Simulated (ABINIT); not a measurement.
# A GW chain in ABINIT: WO3 (Pm-3m), part 2 of 3

How does a plane-wave GW calculation on WO3 (Pm-3m) run from the first input to the gap?

ABINIT 10.8.3; LDA and many-body steps on it, plane waves. Known limits of the many-body steps: not at the basis limit; no spin-orbit coupling; coarse k mesh.

So far. Step 2 (Ground state): The gap is indirect, with the least direct gap 1.06 eV higher.

### 3. Bands along the symmetry lines

Level of this step: DFT, LDA, plane waves, norm-conserving pseudopotentials (ABINIT).

Levels along a band path, at the cheap level, show where the edges lie and whether the meshes to come will hold them.

Contents of run.abi:

```
acell 3*1.0 Angstrom
rprim 
  3.806204750000 0.000000000000 0.000000000000
  0.000000000000 3.806204750000 0.000000000000
  0.000000000000 0.000000000000 3.806204750000
ntypat 2
znucl 74 8
natom 4
typat 1 2 2 2
xred 
  0.000000000000 0.000000000000 0.000000000000
  0.000000000000 0.000000000000 0.500000000000
  0.000000000000 0.500000000000 0.000000000000
  0.500000000000 0.000000000000 0.000000000000
pp_dirpath "pseudos"
pseudos "W.upf, O.upf"
ecut 36
iscf -2
irdden 1
kptopt 0
nkpt 50
kpt 
  0.00000000 0.00000000 0.00000000
  0.00000000 0.06250000 0.00000000
  0.00000000 0.12500000 0.00000000
  0.00000000 0.18750000 0.00000000
  0.00000000 0.25000000 0.00000000
  0.00000000 0.31250000 0.00000000
  0.00000000 0.37500000 0.00000000
  0.00000000 0.43750000 0.00000000
  0.00000000 0.50000000 0.00000000
  0.06250000 0.50000000 0.00000000
  0.12500000 0.50000000 0.00000000
  0.18750000 0.50000000 0.00000000
  0.25000000 0.50000000 0.00000000
  0.31250000 0.50000000 0.00000000
  0.37500000 0.50000000 0.00000000
  0.43750000 0.50000000 0.00000000
  0.50000000 0.50000000 0.00000000
  0.43750000 0.43750000 0.00000000
  0.37500000 0.37500000 0.00000000
  0.31250000 0.31250000 0.00000000
  0.25000000 0.25000000 0.00000000
  0.18750000 0.18750000 0.00000000
  0.12500000 0.12500000 0.00000000
  0.06250000 0.06250000 0.00000000
  0.00000000 0.00000000 0.00000000
  0.06250000 0.06250000 0.06250000
  0.12500000 0.12500000 0.12500000
  0.18750000 0.18750000 0.18750000
  0.25000000 0.25000000 0.25000000
  0.31250000 0.31250000 0.31250000
  0.37500000 0.37500000 0.37500000
  0.43750000 0.43750000 0.43750000
  0.50000000 0.50000000 0.50000000
  0.43750000 0.50000000 0.43750000
  0.37500000 0.50000000 0.37500000
  0.31250000 0.50000000 0.31250000
  0.25000000 0.50000000 0.25000000
  0.18750000 0.50000000 0.18750000
  0.12500000 0.50000000 0.12500000
  0.06250000 0.50000000 0.06250000
  0.00000000 0.50000000 0.00000000
  0.50000000 0.50000000 0.50000000
  0.50000000 0.50000000 0.43750000
  0.50000000 0.50000000 0.37500000
  0.50000000 0.50000000 0.31250000
  0.50000000 0.50000000 0.25000000
  0.50000000 0.50000000 0.18750000
  0.50000000 0.50000000 0.12500000
  0.50000000 0.50000000 0.06250000
  0.50000000 0.50000000 0.00000000
istwfk *1
nband 27
nbdbuf 6
tolwfr 1e-07
nstep 50
prtwf 0
prtvol 0
indata_prefix "in"
outdata_prefix "out"
tmpdata_prefix "tmp"
```

Command:

```console
$ OMP_NUM_THREADS=1 mpirun -n 4 abinit run.abi > log
```

Numbers of over 12 decimals in the logs are rounded to 6 here.

The log of the run:

```text
.Version 10.8.3 of ABINIT. v10.8.2 released Aug 2026.

 Symmetries : space group Pm -3 m (#221); Bravais cP (primitive cubic)
[... echo of the input left out ...]
== DATASET  1 ==================================================================
-   mpi_nproc: 4, omp_nthreads: 1 (-1 if OMP is not activated)

--- !DatasetInfo
iteration_state: {dtset: 1, }
dimensions: {natom: 4, nkpt: 50, mband: 27, nsppol: 1, nspinor: 1, nspden: 1, mpw: 3887, }
cutoff_energies: {ecut:  36.0, pawecutdg:  -1.0, }
electrons: {nelect:   3.20000000E+01, charge:   0.00000000E+00, occopt:   1.00000000E+00, tsmear:   1.00000000E-02, }

 Real(R)+Recip(G) space primitive vectors, cartesian coordinates (Bohr,Bohr^-1):
 R(1)=  7.1926846  0.0000000  0.0000000  G(1)=  0.1390301  0.0000000  0.0000000
 R(2)=  0.0000000  7.1926846  0.0000000  G(2)=  0.0000000  0.1390301  0.0000000
 R(3)=  0.0000000  0.0000000  7.1926846  G(3)=  0.0000000  0.0000000  0.1390301
 Unit cell volume ucvol=  3.7211146E+02 bohr^3
 Angles (23,13,12)=  9.00000000E+01  9.00000000E+01  9.00000000E+01 degrees

 getcut: wavevector=  0.0000  0.0000  0.0000  ngfft=  40  40  40
         ecut(hartree)=     36.000   => boxcut(ratio)=   2.05898

--- Pseudopotential description ------------------------------------------------
- W Generated using ONCVPSP code by D. R. Hamann
- 74.00000  14.00000  180309                  znucl, zion, pspdat
12 -1012 3 -1 1380                            pspcod,pspxc,lmax,lloc,mmax
     nproj     2     2     2     2
  pspatm : epsatm=   11.27607432
         --- l  ekb(1:nproj) -->
             0   13.067706    1.861453
             1    9.142164    1.419943
             2    4.508223    0.515609
[...]
pspatm: atomic psp has been read  and splines computed

- O Generated using ONCVPSP code by D. R. Hamann
-  8.00000   6.00000  201201                  znucl, zion, pspdat
12 -1012 2 -1 926                             pspcod,pspxc,lmax,lloc,mmax
     nproj     2     2     1     0
  pspatm : epsatm=    6.27558587
         --- l  ekb(1:nproj) -->
[...]
2   -1.033686
 pspatm: atomic psp has been read  and splines computed

--------------------------------------------------------------------------------

================================================================================
 prteigrs : about to open file out_EIG
 Non-SCF case, kpt    1 (  0.00000  0.00000  0.00000), residuals and eigenvalues=
  5.84E-08  1.32E-08  3.22E-08  7.58E-08  8.36E-08  5.26E-08  9.31E-08  2.90E-08
  4.37E-08  3.70E-08  1.84E-08  6.20E-08  5.41E-08  1.83E-08  2.05E-08  3.80E-08
  2.87E-08  8.51E-08  5.83E-08  3.61E-08  3.07E-08  1.71E-08  6.28E-08  3.47E-07
[...]
-2.6210E+00 -1.3049E+00 -1.3049E+00 -1.3049E+00 -5.3834E-01 -5.0744E-01
 -5.0744E-01  1.2308E-02  1.2308E-02  1.2308E-02  8.4199E-02  8.4199E-02
[...]
Non-SCF case, kpt    3 (  0.00000  0.12500  0.00000), residuals and eigenvalues=
[...]
Non-SCF case, kpt   49 (  0.50000  0.50000  0.06250), residuals and eigenvalues=
[...]
Non-SCF case, kpt   50 (  0.50000  0.50000  0.00000), residuals and eigenvalues=
[...]
4.4301E-02  5.6534E-02  5.6534E-02  1.2705E-01  2.7753E-01  2.7753E-01
  3.2727E-01  3.8839E-01  5.0678E-01  5.7263E-01  5.7263E-01  5.8559E-01
[...]
--- !ResultsGS
iteration_state: {dtset: 1, }
comment   : Summary of ground state results
lattice_vectors:
- [  7.1926846,   0.0000000,   0.0000000, ]
- [  0.0000000,   7.1926846,   0.0000000, ]
- [  0.0000000,   0.0000000,   7.1926846, ]
lattice_lengths: [   7.19268,    7.19268,    7.19268, ]
lattice_angles: [ 90.000,  90.000,  90.000, ] # degrees, (23, 13, 12)
lattice_volume:   3.7211146E+02
convergence: {deltae:  0.000E+00, res2:  0.000E+00, residm:  9.944E-08, diffor:  0.000E+00, }
etotal    :  -1.25525933E+02
entropy   :   0.00000000E+00
fermie    :   1.27486584E-01
cartesian_stress_tensor: null
pressure_GPa: null
xred      :
- [  0.0000E+00,   0.0000E+00,   0.0000E+00,  W]
- [  0.0000E+00,   0.0000E+00,   5.0000E-01,  O]
- [  0.0000E+00,   5.0000E-01,   0.0000E+00,  O]
- [  5.0000E-01,   0.0000E+00,   0.0000E+00,  O]
cartesian_forces: null
force_length_stats: {min: null, max: null, mean: null, }

 Integrated electronic density in atomic spheres:
 ------------------------------------------------
 Atom  Sphere_radius  Integrated_density
[...]
================================================================================

 ----iterations are completed or convergence reached----

 Mean square residual over all n,k,spin=   45.845E-09; max=  99.436E-09
 reduced coordinates (array xred) for    4 atoms
[...]
cartesian coordinates (angstrom) at end:
    1      0.000000     0.000000     0.000000
    2      0.000000     0.000000     1.903102
    3      0.000000     1.903102     0.000000
    4      1.903102     0.000000     0.000000
 length scales=  1.889726125908  1.889726125908  1.889726125908 bohr
              =  1.000000000000  1.000000000000  1.000000000000 angstroms
 prteigrs : about to open file out_EIG
 Eigenvalues (hartree) for nkpt=  50  k points:
 kpt#   1, nband= 27, wtk=  1.00000, kpt=  0.0000  0.0000  0.0000 (reduced coord)
[...]
kpt#   2, nband= 27, wtk=  1.00000, kpt=  0.0000  0.0625  0.0000 (reduced coord)
[...]
kpt#   3, nband= 27, wtk=  1.00000, kpt=  0.0000  0.1250  0.0000 (reduced coord)
[...]
kpt#  49, nband= 27, wtk=  1.00000, kpt=  0.5000  0.5000  0.0625 (reduced coord)
[...]
0.65427    0.68351    0.72816
 kpt#  50, nband= 27, wtk=  1.00000, kpt=  0.5000  0.5000  0.0000 (reduced coord)
[...]
-0.12532   -0.07623   -0.00235   -0.00235    0.04430    0.05653    0.05653    0.12705
   0.27753    0.27753    0.32727    0.38839    0.50678    0.57263    0.57263    0.58559
   0.65341    0.68715    0.72558

== END DATASET(S) ==============================================================
================================================================================

 -outvars: echo values of variables after computation  --------
            nband          27
             nkpt          50
          spgroup         221
 [... the other variables as echoed above ...]

 Calculation completed.
```

Wall time 20 s (4 MPI ranks of Arm Neoverse V2, shared host); peak memory 0.33 GiB; 80 s of CPU time.

This step gave:

| Quantity | Value |
| --- | --- |
| gap | 0.5374 eV |
| k of the valence top | 0.5, 0.5, 0.5 |
| k of the conduction bottom | 0, 0, 0 |
| least direct gap | 1.602 eV |

The gap is 0.537 eV, as in the run before at this level.

Electronic bands along the path, in eV, zero at the top of the highest filled band:

```
    point  band 13  band 14  band 15  band 16  band 17  band 18  band 19  band 20
        Γ    -1.18    -1.06    -1.06    -1.06     0.54     0.54     0.54     5.64
  halfway    -2.09    -1.33    -1.09    -1.09     0.57     2.57     2.57     5.65
        X    -2.49    -1.48    -1.08    -1.08     0.59     4.06     4.06     5.66
  halfway    -2.06    -2.01    -1.68    -0.59     2.59     4.07     4.58     6.79
        M    -2.26    -1.93    -1.93    -0.01     4.08     4.08     5.44     7.10
  halfway    -1.96    -1.76    -1.70    -0.75     2.49     2.66     3.43     6.60
        Γ    -1.18    -1.06    -1.06    -1.06     0.54     0.54     0.54     5.64
  halfway    -3.99    -0.92    -0.92    -0.62     3.25     3.54     3.54     8.88
        R    -5.44     0.00     0.00     0.00     5.46     5.46     5.46     8.74
  halfway    -3.99    -0.81    -0.80    -0.47     3.45     4.52     4.68     9.26
        X    -2.49    -1.48    -1.08    -1.08     0.59     4.06     4.06     5.66
jump to R    -5.44     0.00     0.00     0.00     5.46     5.46     5.46     8.74
  halfway    -4.76    -0.62    -0.62    -0.01     4.61     4.61     5.45     9.43
        M    -2.26    -1.93    -1.93    -0.01     4.08     4.08     5.44     7.10
```

### 4. Empty states on the mesh, 4×4×4 mesh, 213 bands

The sums over transitions need many empty states on a uniform mesh; this step solves for them.

Contents of run.abi:

```
acell 3*1.0 Angstrom
rprim 
  3.806204750000 0.000000000000 0.000000000000
  0.000000000000 3.806204750000 0.000000000000
  0.000000000000 0.000000000000 3.806204750000
ntypat 2
znucl 74 8
natom 4
typat 1 2 2 2
xred 
  0.000000000000 0.000000000000 0.000000000000
  0.000000000000 0.000000000000 0.500000000000
  0.000000000000 0.500000000000 0.000000000000
  0.500000000000 0.000000000000 0.000000000000
pp_dirpath "pseudos"
pseudos "W.upf, O.upf"
ecut 36
ngkpt 4 4 4
nshiftk 1
shiftk 0 0 0
kptopt 1
chksymbreak 0
irdden 1
istwfk *1
nband 213
prtvol 0
optdriver 6
gwr_task "HDIAGO"
paral_kgb 0
occopt 1
indata_prefix "in"
outdata_prefix "out"
tmpdata_prefix "tmp"
```

The log of the run:

```text
[banner, memory and clock lines left out]
.Version 10.8.3 of ABINIT. v10.8.2 released Aug 2026.

 Symmetries : space group Pm -3 m (#221); Bravais cP (primitive cubic)
[... echo of the input left out ...]
== DATASET  1 ==================================================================
-   mpi_nproc: 4, omp_nthreads: 1 (-1 if OMP is not activated)

--- !DatasetInfo
iteration_state: {dtset: 1, }
dimensions: {natom: 4, nkpt: 10, mband: 213, nsppol: 1, nspinor: 1, nspden: 1, mpw: 3887, }
cutoff_energies: {ecut:  36.0, pawecutdg:  -1.0, }
electrons: {nelect:   3.20000000E+01, charge:   0.00000000E+00, occopt:   1.00000000E+00, tsmear:   1.00000000E-02, }

.Using double precision arithmetic; gwpc =  8

- Reading GS density from: in_DEN

--- Pseudopotential description ------------------------------------------------
- W Generated using ONCVPSP code by D. R. Hamann
- 74.00000  14.00000  180309                  znucl, zion, pspdat
12 -1012 3 -1 1380                            pspcod,pspxc,lmax,lloc,mmax
     nproj     2     2     2     2
  pspatm : epsatm=   11.27607432
         --- l  ekb(1:nproj) -->
             0   13.067706    1.861453
             1    9.142164    1.419943
             2    4.508223    0.515609
             3   39.053655    1.175392
 pspatm: atomic psp has been read  and splines computed

- O Generated using ONCVPSP code by D. R. Hamann
-  8.00000   6.00000  201201                  znucl, zion, pspdat
12 -1012 2 -1 926                             pspcod,pspxc,lmax,lloc,mmax
     nproj     2     2     1     0
  pspatm : epsatm=    6.27558587
         --- l  ekb(1:nproj) -->
             0    6.026028    0.816167
             1   -4.798959   -1.172522
             2   -1.033686
 pspatm: atomic psp has been read  and splines computed

   9.63290622E+02                                ecore*ucvol(ha*bohr**3)

 Total charge density [el/Bohr^3]
)     Maximum=    9.3561E-01  at reduced coord.    0.5000    0.9500    0.9500
)     Minimum=    3.4363E-04  at reduced coord.    0.5000    0.5000    0.5000
   Integrated=    3.2000E+01

 === KS gaps after direct diagonalization ===
 Indirect band gap semiconductor
 Fundamental gap:     0.538 (eV)
   VBM:     3.469 (eV) at k: [ 5.0000E-01,  5.0000E-01,  5.0000E-01]
   CBM:     4.007 (eV) at k: [ 0.0000E+00,  0.0000E+00,  0.0000E+00]
 Direct gap:         1.602 (eV) at k: [ 0.0000E+00,  0.0000E+00,  0.0000E+00]

== END DATASET(S) ==============================================================

 -outvars: echo values of variables after computation  --------
           etotal      0.0000000000E+00
            nband         213
             nkpt          10
          spgroup         221
 [... the other variables as echoed above ...]

 Calculation completed.
```

Run time: 2 min. Hardware: 4 MPI ranks; peak memory 3.4 GiB.

Numbers from this step:

| Item | Value |
| --- | --- |
| gap | 0.5376 eV |
| k of the valence top | 0.5, 0.5, 0.5 |
| k of the conduction bottom | 0, 0, 0 |
| least direct gap | 1.602 eV |
| k points computed | 10 |
| lowest point of the top converged band, above the valence top | 121.6483 eV |

On this mesh the gap is 0.538 eV.

### 5. Screening, 4×4×4 mesh, 205 bands, screening to 179.6 eV

The RPA dielectric matrix is built and inverted for each q.

This step: RPA screening on LDA, plane waves, norm-conserving pseudopotentials.

run.abi: that of step 4 with these lines changed.

```diff
@@ -22,10 +22,11 @@
 chksymbreak 0
-irdden 1
 istwfk *1
-nband 213
-prtvol 0
-optdriver 6
-gwr_task "HDIAGO"
-paral_kgb 0
 occopt 1
+irdwfk 1
+optdriver 3
+nband 205
+ecuteps 6.6
+inclvkb 2
+awtr 1
+symchi 1
 indata_prefix "in"
```

The log of the run:

```text
.Version 10.8.3 of ABINIT. v10.8.2 released Aug 2026.

 Symmetries : space group Pm -3 m (#221); Bravais cP (primitive cubic)
[... echo of the input left out ...]
== DATASET  1 ==================================================================
-   mpi_nproc: 4, omp_nthreads: 1 (-1 if OMP is not activated)

--- !DatasetInfo
iteration_state: {dtset: 1, }
dimensions: {natom: 4, nkpt: 10, mband: 205, nsppol: 1, nspinor: 1, nspden: 1, mpw: 3887, }
cutoff_energies: {ecut:  36.0, pawecutdg:  -1.0, }
electrons: {nelect:   3.20000000E+01, charge:   0.00000000E+00, occopt:   1.00000000E+00, tsmear:   1.00000000E-02, }

 SCREENING: Calculation of the susceptibility and dielectric matrices

 Based on a program developped by R.W. Godby, V. Olevano, G. Onida, and L. Reining.
 Incorporated in ABINIT by V. Olevano, G.-M. Rignanese, and M. Torrent.
.Using double precision arithmetic ; gwpc =  8

[... cell and pseudopotentials left out ...]
--------------------------------------------------------------------------------

 ==== K-mesh for the wavefunctions ====
 Number of points in the irreducible wedge :    10
[... list of points left out ...]
 Together with 48 symmetry operations and time-reversal symmetry
 yields    64 points in the full Brillouin Zone.

 ==== Q-mesh for the screening function ====
 Number of points in the irreducible wedge :    10
[... list of points left out ...]
 Together with 48 symmetry operations and time-reversal symmetry
 yields    64 points in the full Brillouin Zone.

 setmesh: FFT mesh size selected  =    27x   27x   27
          total number of points  =        19683

 vcoul_init : cutoff-mode = AUXILIARY_FUNCTION
 q-points for optical limit:   1
     1)      0.000010    0.000020    0.000030

- screening: taking advantage of time-reversal symmetry
- Maximum band index for partially occupied states nbvw = 16
- Remaining bands to be divided among processors   nbcw = 189
- Number of bands treated by each node ~47

 Number of electrons calculated from density =   32.0000; Expected =   32.0000
 average of density, n =  0.085996
 r_s =    1.4054
 omega_plasma =   28.2875 [eV]

 calculating chi0 at frequencies [eV] :
  1    0.000000E+00    0.000000E+00
  2    0.000000E+00    2.828747E+01

--------------------------------------------------------------------------------
  q-point number  1        q = ( 0.000000, 0.000000, 0.000000) [r.l.u.]
--------------------------------------------------------------------------------
[... chi0 elements left out ...]
 For q-point:  0.000010 0.000020 0.000030
  dielectric constant =  16.5381
  dielectric constant without local fields =  17.2731

  Average fulfillment of the sum rule on Im[epsilon] for q-point    1 :     83.79  [%]
[... wings left out ...]
  q-point number  2        q = ( 0.250000, 0.000000, 0.000000) [r.l.u.]
--------------------------------------------------------------------------------
[... chi0 elements left out ...]
  Average fulfillment of the sum rule on Im[epsilon] for q-point    2 :     92.12  [%]

 [... 8 further q-points ...]
```

Run time: 1.9 min. Hardware: 4 MPI ranks; peak memory 1.4 GiB.

This step gave:

```
ε∞ with local fields, on this mesh, along the program's q direction : 16.54
the same without local fields                                       : 17.27
plasma frequency                                                    : 28.29 eV
plane waves in the screening matrix                                 : 305
```

Local fields lower ε∞ by 4 %. On a Γ-centred mesh this coarse the value itself is usually too large, while a short band sum pulls it down.

[end of part 2 of 3]

[Paths, hosts, dates, memory and timing lines, banners, echoed tables and standing remarks are left out of the program output.]

[Logs are printed without paths, hosts, clocks, repeated set-up lines and the standing remarks that a program may print on its own settings, such as how far it seeks lower states.]

[Runs of the session that timed out or met a known fault of the program may be left out.]

[Hosts, paths, dates, database ids (printed as entryN), source tags and the programs' standing remarks are cut or masked in the printed files.]

[G0W0 gaps are taken among the corrected bands and points alone; a level outside them can change the order at an edge.]

[Where the unnamed code stands beside ABINIT at settings called matched, ABINIT's density can come from a denser mesh and the files from another edition; pairs whose starting gaps differed by over 0.03 eV were left out, so agreement reads better than it is.]
